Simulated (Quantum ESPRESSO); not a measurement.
# MgTe: band edges, effective masses and transport

How do electrons and holes move in MgTe? Find the band edges, their curvature and the transport coefficients against doping.

Program: Quantum ESPRESSO 7.5. Level of theory: DFT PBEsol, scalar-relativistic, plane waves, PseudoDojo norm-conserving pseudopotentials. Results are calculated unless marked as measured.

## Step 1: The starting structure

It takes space group P6_3mc (No. 186, hexagonal). Conventional cell: a = 4.520 Å, b = 4.520 Å, c = 7.330 Å, α = 90.00°, β = 90.00°, γ = 120.00°. Nearest to Mg lie 4 Te at 2.74 to 2.82 Å. Nearest to Te lie 4 Mg at 2.74 to 2.82 Å. Farther neighbours and most contacts between anions are not listed.

## Step 2: A first look on a coarse mesh

A cheap first run: it tells metal from semiconductor and sets the mesh and the occupations of what follows.

probe.in reads:

```
&CONTROL
  calculation = 'scf'
  prefix      = 'x'
  outdir      = './tmp'
  pseudo_dir  = './pseudo'
  tprnfor     = .true.
  tstress     = .true.
  verbosity   = 'high'
/
&SYSTEM
  ibrav       = 0
  nat         = 4
  ntyp        = 2
  ecutwfc     = 84.0
  occupations = 'smearing'
  smearing    = 'gaussian'
  degauss     = 0.01
/
&ELECTRONS
  conv_thr         = 1.0d-07
  mixing_beta      = 0.7
  electron_maxstep = 100
/
ATOMIC_SPECIES
 Mg     24.3050  Mg.upf
 Te    127.6000  Te.upf
CELL_PARAMETERS angstrom
     4.520000000    0.000000000    0.000000000
    -2.260000000    3.914435000    0.000000000
     0.000000000    0.000000000    7.330000000
ATOMIC_POSITIONS crystal
 Mg     0.333333000   0.666667000   0.000000000
 Mg     0.666667000   0.333333000   0.500000000
 Te     0.333333000   0.666667000   0.385000000
 Te     0.666667000   0.333333000   0.885000000
K_POINTS automatic
 6 6 4 0 0 0
```

Run with:

```sh
$ OMP_NUM_THREADS=1 mpirun -n 4 pw.x -nk 4 -in probe.in > probe.out
```

What it wrote:

```text
Program PWSCF v.7.5

     This program is part of the open-source Quantum ESPRESSO suite
     for quantum simulation of materials; please cite
         "P. Giannozzi et al., J. Phys.:Condens. Matter 21 395502 (2009);
         "P. Giannozzi et al., J. Phys.:Condens. Matter 29 465901 (2017);
         "P. Giannozzi et al., J. Chem. Phys. 152 154105 (2020);
     in publications or presentations arising from this work. More details at

     Message from routine setup:
     using ibrav=0 with symmetry is DISCOURAGED, use correct ibrav instead

     G-vector sticks info
     --------------------
     sticks:   dense  smooth     PW     G-vecs:    dense   smooth      PW
     Sum        1675    1675    475                90963    90963   13453

     Using Slab Decomposition

     bravais-lattice index     =            0
     lattice parameter (alat)  =       8.5416  a.u.
     unit-cell volume          =     875.2016 (a.u.)^3
     number of atoms/cell      =            4
     number of atomic types    =            2
     number of electrons       =        52.00
     number of Kohn-Sham states=           31
     kinetic-energy cutoff     =      84.0000  Ry
     charge density cutoff     =     336.0000  Ry
     scf convergence threshold =      1.0E-07
     mixing beta               =       0.7000
     number of iterations used =            8  plain     mixing
     Exchange-correlation= PBESOL
                           (   1   4  10   8   0   0   0)

     celldm(1)=   8.541562  celldm(2)=   0.000000  celldm(3)=   0.000000
     celldm(4)=   0.000000  celldm(5)=   0.000000  celldm(6)=   0.000000

     crystal axes: (cart. coord. in units of alat)
               a(1) = (   1.000000   0.000000   0.000000 )
               a(2) = (  -0.500000   0.866025   0.000000 )
               a(3) = (   0.000000   0.000000   1.621681 )

     reciprocal axes: (cart. coord. in units 2 pi/alat)
               b(1) = (  1.000000  0.577350 -0.000000 )
               b(2) = (  0.000000  1.154700  0.000000 )
               b(3) = (  0.000000 -0.000000  0.616644 )

     PseudoPot. # 1 for Mg read from file:
     ./pseudo/Mg.upf
     Pseudo is Norm-conserving, Zval = 10.0
     Using radial grid of 1510 points,  4 beta functions with:
                l(1) =   0
                l(2) =   0
                l(3) =   1
                l(4) =   1

     PseudoPot. # 2 for Te read from file:
     ./pseudo/Te.upf
     Pseudo is Norm-conserving + core correction, Zval = 16.0
     Using radial grid of 1294 points,  6 beta functions with:
                l(1) =   0
                l(2) =   0
                l(3) =   1
                l(4) =   1
                l(5) =   2
                l(6) =   2

     atomic species   valence    mass     pseudopotential
     Mg               10.00    24.30500     Mg( 1.00)
     Te               16.00   127.60000     Te( 1.00)

     12 Sym. Ops. (no inversion) found ( 6 have fractional translation)

                                    s                        frac. trans.

      isym =  1     identity

 cryst.   s( 1) = (     1          0          0      )
                  (     0          1          0      )
                  (     0          0          1      )

 cart.    s( 1) = (  1.0000000  0.0000000  0.0000000 )
                  (  0.0000000  1.0000000  0.0000000 )
                  (  0.0000000  0.0000000  1.0000000 )

      isym =  2     180 deg rotation - cart. axis [0,0,1]

 cryst.   s( 2) = (    -1          0          0      )    f =( -0.0000000 )
                  (     0         -1          0      )       ( -0.0000000 )
                  (     0          0          1      )       ( -0.5000000 )

 cart.    s( 2) = ( -1.0000000  0.0000000  0.0000000 )    f =( -0.0000000 )
                  (  0.0000000 -1.0000000  0.0000000 )       ( -0.0000000 )
                  (  0.0000000  0.0000000  1.0000000 )       ( -0.8108407 )

      isym =  3      60 deg rotation - cryst. axis [0,0,1]

 cryst.   s( 3) = (     1          1          0      )    f =(  0.0000010 )
                  (    -1          0          0      )       (  0.0000000 )
                  (     0          0          1      )       ( -0.5000000 )

 cart.    s( 3) = (  0.5000000 -0.8660254  0.0000000 )    f =(  0.0000010 )
                  (  0.8660254  0.5000000  0.0000000 )       (  0.0000000 )
                  (  0.0000000  0.0000000  1.0000000 )       ( -0.8108407 )

      isym =  4      60 deg rotation - cryst. axis [0,0,-1]

 cryst.   s( 4) = (     0         -1          0      )    f =(  0.0000000 )
                  (     1          1          0      )       ( -0.0000010 )
                  (     0          0          1      )       ( -0.5000000 )

 cart.    s( 4) = (  0.5000000  0.8660254  0.0000000 )    f =(  0.0000005 )
                  ( -0.8660254  0.5000000  0.0000000 )       ( -0.0000009 )
                  (  0.0000000  0.0000000  1.0000000 )       ( -0.8108407 )

      isym =  5     120 deg rotation - cryst. axis [0,0,1]

 cryst.   s( 5) = (     0          1          0      )
                  (    -1         -1          0      )
                  (     0          0          1      )

 cart.    s( 5) = ( -0.5000000 -0.8660254  0.0000000 )
                  (  0.8660254 -0.5000000  0.0000000 )
                  (  0.0000000  0.0000000  1.0000000 )

      isym =  6     120 deg rotation - cryst. axis [0,0,-1]

 cryst.   s( 6) = (    -1         -1          0      )
                  (     1          0          0      )
                  (     0          0          1      )

 cart.    s( 6) = ( -0.5000000  0.8660254  0.0000000 )
                  ( -0.8660254 -0.5000000  0.0000000 )
                  (  0.0000000  0.0000000  1.0000000 )

      isym =  7     inv. 180 deg rotation - cart. axis [0,1,0]

 cryst.   s( 7) = (     1          0          0      )    f =(  0.0000010 )
                  (    -1         -1          0      )       ( -0.0000000 )
                  (     0          0          1      )       ( -0.5000000 )

 cart.    s( 7) = (  1.0000000  0.0000000  0.0000000 )    f =(  0.0000010 )
                  (  0.0000000 -1.0000000  0.0000000 )       ( -0.0000000 )
                  (  0.0000000  0.0000000  1.0000000 )       ( -0.8108407 )

      isym =  8     inv. 180 deg rotation - cart. axis [1,0,0]

 cryst.   s( 8) = (    -1          0          0      )
                  (     1          1          0      )
                  (     0          0          1      )

 cart.    s( 8) = ( -1.0000000  0.0000000  0.0000000 )
                  (  0.0000000  1.0000000  0.0000000 )
                  (  0.0000000  0.0000000  1.0000000 )
[...]
k = 0.0000-0.5774-0.3083 ( 11380 PWs)   bands (ev):

[...]
occupation numbers
[...]
k = 0.1667 0.2887 0.0000 ( 11381 PWs)   bands (ev):

[...]
occupation numbers
[...]
k = 0.1667 0.2887 0.1542 ( 11378 PWs)   bands (ev):

[...]
occupation numbers
[...]
k = 0.1667 0.2887-0.3083 ( 11384 PWs)   bands (ev):

[...]
occupation numbers
[...]
k = 0.1667 0.4811 0.0000 ( 11367 PWs)   bands (ev):

[...]
occupation numbers
[...]
k = 0.1667 0.4811 0.1542 ( 11360 PWs)   bands (ev):

[...]
occupation numbers
[...]
k = 0.1667 0.4811-0.3083 ( 11368 PWs)   bands (ev):

[...]
4.0373   4.0373   8.4807   8.4807   9.5990   9.5990  10.9166

     occupation numbers
[...]
1.0000   1.0000   0.0000   0.0000   0.0000   0.0000   0.0000

          k = 0.3333 0.5774 0.0000 ( 11382 PWs)   bands (ev):

[...]
3.3161   3.3162   8.2033  10.6302  10.6303  10.8226  11.0891

     occupation numbers
[...]
1.0000   1.0000   0.0000   0.0000   0.0000   0.0000   0.0000

          k = 0.3333 0.5774 0.1542 ( 11391 PWs)   bands (ev):

[...]
3.7493   3.7494   8.6956   9.3902   9.3903  10.7287  11.3344

     occupation numbers
[...]
1.0000   1.0000   1.0000   1.0000   1.0000   1.0000   1.0000   1.0000
     1.0000   1.0000   1.0000   1.0000   1.0000   1.0000   1.0000   1.0000
     1.0000   1.0000   0.0000   0.0000   0.0000   0.0000   0.0000

          k = 0.3333 0.5774-0.3083 ( 11382 PWs)   bands (ev):

   -70.0026 -70.0025 -36.9650 -36.9649 -36.9586 -36.9586 -36.9585 -36.9585
   -30.4015 -30.4014 -30.4012 -30.4011 -30.3919 -30.3918 -30.3870 -30.3870
   -30.3870 -30.3869  -4.8367  -4.8367   1.6572   1.6572   2.6535   2.6535
     4.1514   4.1514   8.6432   8.6432   9.8666   9.8666  11.4377

     occupation numbers
     1.0000   1.0000   1.0000   1.0000   1.0000   1.0000   1.0000   1.0000
     1.0000   1.0000   1.0000   1.0000   1.0000   1.0000   1.0000   1.0000
     1.0000   1.0000   1.0000   1.0000   1.0000   1.0000   1.0000   1.0000
     1.0000   1.0000   0.0000   0.0000   0.0000   0.0000   0.0000

     the Fermi energy is     6.6911 ev

!    total energy              =    -656.18109809 Ry
     estimated scf accuracy    <       0.00000003 Ry
     smearing contrib. (-TS)   =      -0.00000000 Ry
     internal energy E=F+TS    =    -656.18109809 Ry

     The total energy is F=E-TS. E is the sum of the following terms:
     one-electron contribution =    -433.20258879 Ry
     hartree contribution      =     218.74677014 Ry
     xc contribution           =    -128.77496046 Ry
     ewald contribution        =    -312.95031897 Ry

     convergence has been achieved in   6 iterations

     Forces acting on atoms (cartesian axes, Ry/au):

     atom    1 type  1   force =    -0.00000000   -0.00000000    0.00877806
     atom    2 type  1   force =    -0.00000000   -0.00000000    0.00877806
     atom    3 type  2   force =     0.00000000    0.00000000   -0.00877806
     atom    4 type  2   force =    -0.00000000    0.00000000   -0.00877806
     The non-local contrib.  to forces
     atom    1 type  1   force =     0.00000000   -0.00000000    0.01205251
     atom    2 type  1   force =     0.00000000    0.00000000    0.01205251
     atom    3 type  2   force =     0.00000000    0.00000000    0.00573162
     atom    4 type  2   force =     0.00000000   -0.00000000    0.00573162
     The ionic contribution  to forces
     atom    1 type  1   force =     0.00003802   -0.00002105    0.41080451
     atom    2 type  1   force =    -0.00003802    0.00002105    0.41080451
     atom    3 type  2   force =     0.00003982   -0.00002202   -0.41080451
     atom    4 type  2   force =    -0.00003982    0.00002202   -0.41080451
     The local contribution  to forces
     atom    1 type  1   force =     0.00038681   -0.00022405   -0.41403385
     atom    2 type  1   force =    -0.00116043    0.00067070   -0.41407701
     atom    3 type  2   force =     0.00023751   -0.00013795    0.39615811
     atom    4 type  2   force =    -0.00071253    0.00041220    0.39620360
     The core correction contribution to forces
[...]
The Hubbard contrib.    to forces
     atom    1 type  1   force =     0.00000000    0.00000000    0.00000000
     atom    2 type  1   force =     0.00000000    0.00000000    0.00000000
     atom    3 type  2   force =     0.00000000    0.00000000    0.00000000
     atom    4 type  2   force =     0.00000000    0.00000000    0.00000000
     The SCF correction term to forces
     atom    1 type  1   force =     0.00000004   -0.00000002   -0.00001295
     atom    2 type  1   force =    -0.00000011    0.00000006   -0.00001296
     atom    3 type  2   force =     0.00000003   -0.00000002   -0.00010313
     atom    4 type  2   force =    -0.00000009    0.00000005   -0.00010313

     Total force =     0.017556     Total SCF correction =     0.000147

     Computing stress (Cartesian axis) and pressure

          total   stress  (Ry/bohr**3)                   (kbar)     P=       11.38
   0.00010851   0.00000000   0.00000000           15.96        0.00        0.00
   0.00000000   0.00010851   0.00000000            0.00       15.96        0.00
   0.00000000   0.00000000   0.00001500            0.00        0.00        2.21

     kinetic stress (kbar)  40662.90      0.00      0.00
                                0.00  40662.90      0.00
                                0.00      0.00  40667.81

     local   stress (kbar)  -8256.87     -0.05     -0.00
                               -0.05  -8256.93      0.00
                               -0.00      0.00  -7412.58

     nonloc. stress (kbar) -22308.21     -0.00      0.00
                               -0.00 -22308.20     -0.00
                                0.00     -0.00 -22310.13

     hartree stress (kbar)  12338.27     -0.00      0.00
                               -0.00  12338.27      0.00
                                0.00      0.00  12090.72

     exc-cor stress (kbar)   4552.16      0.00      0.00
                                0.00   4552.16     -0.00
                                0.00     -0.00   4551.72

     corecor stress (kbar)  -9642.87      0.00      0.00
                                0.00  -9642.87     -0.00
                                0.00     -0.00  -9643.00

     ewald   stress (kbar) -17329.42      0.06     -0.00
                                0.06 -17329.36     -0.00
                               -0.00     -0.00 -17942.34

     hubbard stress (kbar)      0.00      0.00      0.00
                                0.00      0.00      0.00
                                0.00      0.00      0.00

     DFT-D   stress (kbar)      0.00      0.00      0.00
[...]
XDM     stress (kbar)      0.00      0.00      0.00
[...]
dft-nl  stress (kbar)      0.00      0.00      0.00
                                0.00      0.00      0.00
                                0.00      0.00      0.00

     TS-vdW  stress (kbar)      0.00      0.00      0.00
                                0.00      0.00      0.00
                                0.00      0.00      0.00

     MDB     stress (kbar)      0.00      0.00      0.00
                                0.00      0.00      0.00
                                0.00      0.00      0.00

     3D-RISM stress (kbar)      0.00      0.00      0.00
                                0.00      0.00      0.00
                                0.00      0.00      0.00

     Writing all to output data dir ./tmp/x.save/ :
     XML data file, charge density, pseudopotentials, collected wavefunctions

   JOB DONE.
```

It took 27 s on 4 MPI ranks of Arm Neoverse V2, shared host; peak memory 0.16 GiB; 1.8 min of CPU time.

Numbers from this step:

```yaml
free_energy: -8927.7987 eV
energy_per_atom: -2231.9497 eV
volume_per_atom: 32.42 Å³
pressure: 1.138 GPa
gap_on_the_ground_state_mesh: 2.423 eV
```

Force by atom:

```csv
atom,x (eV/Å),y (eV/Å),z (eV/Å),size
Mg1,0.000,0.000,0.226,0.226
Mg2,0.000,0.000,0.226,0.226
Te3,0.000,0.000,-0.226,0.226
Te4,0.000,0.000,-0.226,0.226
```

The cell starts compressed (1.1 GPa), and the mesh shows a gap of 2.42 eV.

(Continued in part 2 of 5.)

[Launcher and loader lines and one remark on files are left out of these logs.]

[Logs are printed without paths, hosts, clocks, repeated set-up lines and the standing remarks that a program may print on its own settings, such as how far it seeks lower states.]

[Hosts, paths, dates, database ids (printed as entryN), source tags and the programs' standing remarks are cut or masked in the printed files.]
